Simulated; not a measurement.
In doubt: one-shot GW on d or f shells is unsure (in some of the runs), so the values of those runs are not to be relied on.

System: AgBr (Bromargyrite).

Symmetry: Fm-3m, No. 225, cubic system. Conventional cell: a = 5.774 Å, b = 5.774 Å, c = 5.774 Å, α = 90.00°, β = 90.00°, γ = 90.00°. Nearest to Ag lie 6 Br at 2.89 Å. Nearest to Br lie 6 Ag at 2.89 Å. Farther neighbours and most contacts between anions are not listed.

```
Ag Br
1.0
     0.00000    2.88725    2.88725
     2.88725    0.00000    2.88725
     2.88725    2.88725    0.00000
Ag Br
1 1
Direct
  0.00000 0.00000 0.00000
  0.50000 0.50000 0.50000
```

The cell and positions come from the Crystallography Open Database and are kept as given unless a step says otherwise.

Gaps computed with an electronic-structure code without a self-energy: PBE 0.68 eV, HSE06 2.03 eV, PBE0 2.71 eV and DDH-PBE0 2.00 eV.

Question: Estimate the G0W0@PBE gap with 4×4×4 mesh, 309 empty bands, screening to 200 eV, PAW set soft_1 files.

About 1.73 eV: on its mesh the run moves the gap from 0.67 eV by +1.06 eV. Among the scalar-relativistic levels given, DDH-PBE0 is nearest (+0.27 eV). Bands and cutoff are finite, so the gap is not at the basis limit. The miss can reach some tenths of an eV and take either sign; the mesh is an error of its own. The 4×4×4 mesh is coarse for this cell (its supercell is 16 Å along the shortest edge). The RPA ε∞ on it, from the PBE start, is 6.66; such meshes misread the long-range screening, most where the gap is narrow. A d shell, filled or nearly so, lies near the gap. One-shot GW converges very slowly in bands there, not always from below, and on a semilocal start the gap tends to come out low; starts rich in exact exchange can overshoot instead. The many-body steps are scalar-relativistic: spin-orbit coupling is not in them.

Wall times in the study that this comes from, which may hold more runs than are used here (AgBr, 2 atoms, cutoff 420 eV), all on 1 × NVIDIA H100 80GB HBM3 (shared by up to 6 runs) with 3 threads of AMD EPYC 7R13 (Zen 3), shared host:

| run | level | k-mesh | empty bands | screening cutoff | frequencies | wall time |
| --- | --- | --- | --- | --- | --- | --- |
| SCF and bands | PBE | 8×8×8 | – | – | – | 7.8 s |
| G0W0 | PBE | 4×4×4 | 309 | 200 eV | contour deformation | 9.2 s |
| SCF and bands | HSE06 | 4×4×4 | – | – | – | 7.7 s |
| SCF and bands | PBE0 | 4×4×4 | – | – | – | 15 s |
| SCF and bands | dielectric-dependent PBE0 | 4×4×4 | – | – | – | 16 s |

[Paths, hosts, dates, memory and timing lines, banners, echoed tables and standing remarks are left out of the program output.]

[Logs are printed without paths, hosts, clocks, repeated set-up lines and the standing remarks that a program may print on its own settings, such as how far it seeks lower states.]

[Runs of the session that timed out or met a known fault of the program may be left out.]

[Cells called generated may have been cut or substituted from an entry of the Crystallography Open Database or the Materials Project.]

[Hosts, paths, dates, database ids (printed as entryN), source tags and the programs' standing remarks are cut or masked in the printed files.]
